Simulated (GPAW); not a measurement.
# S K edges of 7 compounds: what sets the onset?

Does the rising S K edge follow the band gap or the bond length? All spectra come from one set-up (GPAW, LDA, full core hole (charged cell), supercells with 5.6 to 7.0 Å between holes, Gaussian full width 0.9 eV up to 4 eV, rising linearly to 3.5 eV at 25 eV, without spin-orbit coupling).

The database entry behind the starting cell differs from later determinations by our own check (about 0.15 % long), so it need not match the best structure at ambient conditions.

**1. The compounds, by rising edge**

| crystal | nearest neighbours | gap on the mesh (eV) | own zero (eV) | rising edge (eV) | area from −2 to 6 eV about the zero | first maximum above the zero (eV) |
| --- | --- | --- | --- | --- | --- | --- |
| HfS2 (P-3m1) | 3 Hf at 2.54 Å | 1.03 | 2456.4 | 2457.1 | 6.2 | 2.1 |
| Na2S (Fm-3m) | 8 Na at 2.83 Å | 2.24 | 2456.1 | 2457.8 | 6.2 | 2.3 |
| NaYS2 (R-3m) | 3 Y at 2.74 Å and 3 Na at 2.91 Å | 2.16 | 2457.0 | 2457.8 | 6.9 | 1.1 |
| Al2CdS4 (I-4) | 1 Al at 2.35 Å, 1 Al at 2.36 Å and 1 Cd at 2.41 Å | 2.38 | 2457.2 | 2458.2 | 7.3 | 1.9 |
| BaCu2S2 (I4/mmm) | 4 Cu at 2.39 Å | 0.38 | 2457.2 | 2458.4 | 8.1 | 4.1 |
| CaS (Oldhamite, Fm-3m) | 6 Ca at 2.84 Å | 2.63 | 2456.9 | 2458.5 | 6.9 | 3.6 |
| Ag3SI (Pm-3m) | 6 Ag at 2.44 Å | 0.73 | 2457.0 | 2458.8 | 8.0 | 4.6 |

The rising edge is where the scaled intensity first reaches 0.6 (total-energy differences plus the lowest empty eigenvalue of the charged cell, less 16.8 eV, the free-atom term for the hole's spin). Curves have a mean of 1 over their first 20 eV. LDA lowers all energies by about 9 eV against PBE.

The spectra, energy from 2456.1 eV:

| E (eV) | HfS2 | Na2S | NaYS2 | Al2CdS4 | BaCu2S2 | CaS | Ag3SI |
| --- | --- | --- | --- | --- | --- | --- | --- |
| -2.0 | 0.00 | 0.00 | 0.00 | 0.00 | 0.00 | 0.00 | 0.00 |
| -0.5 | 0.01 | 0.00 | 0.00 | 0.00 | 0.00 | 0.00 | 0.00 |
| 1.0 | 0.63 | 0.18 | 0.24 | 0.01 | 0.02 | 0.05 | 0.01 |
| 2.5 | 1.09 | 0.90 | 0.66 | 1.59 | 0.74 | 0.69 | 0.47 |
| 4.0 | 1.46 | 1.95 | 1.38 | 1.42 | 1.59 | 1.92 | 1.96 |
| 5.5 | 1.13 | 1.26 | 1.53 | 1.25 | 2.29 | 1.29 | 2.57 |
| 7.0 | 1.15 | 0.47 | 1.76 | 1.07 | 1.29 | 1.79 | 0.51 |
| 8.5 | 1.38 | 0.70 | 1.09 | 1.01 | 0.72 | 1.48 | 0.92 |
| 10.0 | 1.44 | 1.58 | 0.75 | 0.79 | 0.73 | 0.54 | 0.91 |
| 11.5 | 0.88 | 1.30 | 0.76 | 0.75 | 0.85 | 0.51 | 0.97 |
| 13.0 | 0.63 | 0.93 | 0.96 | 0.87 | 0.78 | 0.68 | 1.07 |
| 14.5 | 0.77 | 1.20 | 0.87 | 0.96 | 0.91 | 0.74 | 1.19 |
| 16.0 | 0.89 | 1.01 | 1.03 | 0.95 | 1.01 | 1.11 | 0.82 |
| 17.5 | 0.92 | 0.87 | 0.84 | 0.96 | 0.89 | 1.11 | 0.55 |
| 19.0 | 0.90 | 0.89 | 0.73 | 0.90 | 0.85 | 0.75 | 0.65 |
| 20.5 | 0.88 | 0.82 | 0.89 | 0.83 | 0.76 | 0.85 | 0.79 |
| 22.0 | 0.81 | 0.63 | 0.89 | 0.79 | 0.69 | 0.90 | 0.88 |
| 23.5 | 0.76 | 0.49 | 0.81 | 0.79 | 0.62 | 0.98 | 0.92 |
| 25.0 | 0.76 | 0.41 | 0.91 | 0.80 | 0.64 | 1.39 | 0.90 |
| 26.5 | 0.80 | 0.55 | 1.13 | 0.82 | 0.86 | 1.68 | 0.85 |
| 28.0 | 0.85 | 0.81 | 1.21 | 0.87 | 1.09 | 1.33 | 0.81 |

**2. Reading**

The rising edge spans 1.7 eV, from HfS2 (P-3m1) to Ag3SI (Pm-3m). Its correlation with the gap is weak (r = -0.08, slope -0.05 eV per eV), and that with the nearest distance weak (r = -0.20). The zeros themselves follow the gap with a slope of -0.07 (r = -0.15). The curves also reach 0.6 at different heights above their zeros (0.7 to 1.8 eV), depending on how much absorber p character the lowest empty bands hold. Predicting each rising edge from a line through the other rows misses by 0.6 eV on average, against 0.5 eV for the others' mean, so the gap is little or no better a guide than the mean. Farthest from the straight line in the gap is HfS2 (P-3m1) (-1.0 eV). With 7 compounds this is a sample, not a law.

 Lifetime broadening is put in by hand, and intensities beyond about 20 eV depend on it. Meshes are coarse enough for small ripples in HfS2 (P-3m1), Na2S (Fm-3m), NaYS2 (R-3m), Al2CdS4 (I-4), BaCu2S2 (I4/mmm), CaS (Oldhamite, Fm-3m) and Ag3SI (Pm-3m). Some cells keep the holes under 6.5 Å apart, so shapes are probably not fully converged. The structures are entries of the Crystallography Open Database and the Materials Project (computed), used as given.

Wall times in the study that this comes from, which may hold more runs than are used here (GPAW, LDA), on shared hosts:

| run | formula | atoms | k-mesh | cutoff | spectrum's k-mesh | empty bands | core hole | hardware | runs | wall time |
| --- | --- | --- | --- | --- | --- | --- | --- | --- | --- | --- |
| SCF | HfS2 | 3 to 9 | 3×3×3 to 8×8×4 | 430 eV | – | – | – | 4 MPI ranks of Intel Xeon Platinum 8375C at 2.90GHz (Ice Lake) | 3 | 7.5 to 30 s each |
| core-level spectrum | HfS2 | 9 | 4×4×4 | 430 eV | 5×5×5 | 142 | FCH | 4 MPI ranks of Intel Xeon Platinum 8375C at 2.90GHz (Ice Lake) | 1 | 2.9 min |
| SCF | CaS; Ag3SI | 2 to 12 | 3×3×3 to 8×8×8 | 430 eV | – | – | – | 4 MPI ranks of Arm Neoverse V2 | 5 | 3.2 to 23 s each |
| core-level spectrum | CaS; Ag3SI | 10 to 12 | 3×3×3 to 4×4×4 | 430 eV | 4×4×4 to 5×5×5 | 142 to 167 | FCH | 4 MPI ranks of Arm Neoverse V2 | 2 | 1.8 to 3.9 min each |
| SCF | Na2S; NaYS2 | 3 to 12 | 3×3×2 to 7×7×7 | 500 eV | – | – | – | 4 MPI ranks of Arm Neoverse V1 | 4 | 5.4 to 73 s each |
| core-level spectrum | Na2S; NaYS2 | 12 | 3×3×2 to 3×3×3 | 500 eV | 3×3×3 to 4×4×4 | 169 to 178 | FCH | 4 MPI ranks of Arm Neoverse V1 | 2 | 2 to 3.4 min each |
| SCF | Al2CdS4 | 7 | 4×4×4 | 430 eV | – | – | – | 4 MPI ranks of Intel Xeon Platinum 8488C (Sapphire Rapids) | 2 | 17 to 18 s each |
| core-level spectrum | Al2CdS4 | 7 | 4×4×4 | 430 eV | 4×4×4 | 98 | FCH | 4 MPI ranks of Intel Xeon Platinum 8488C (Sapphire Rapids) | 1 | 53 s |
| SCF | BaCu2S2 | 5 to 20 | 2×2×2 to 9×9×9 | 430 eV | – | – | – | 4 MPI ranks of Arm Neoverse N1 | 3 | 98 s to 1.9 min each |
| core-level spectrum | BaCu2S2 | 20 | 3×2×2 | 430 eV | 3×3×3 | 231 | FCH | 4 MPI ranks of Arm Neoverse N1 | 1 | 11 min |

[Hosts, paths, dates, database ids (printed as entryN), source tags and the programs' standing remarks are cut or masked in the printed files.]
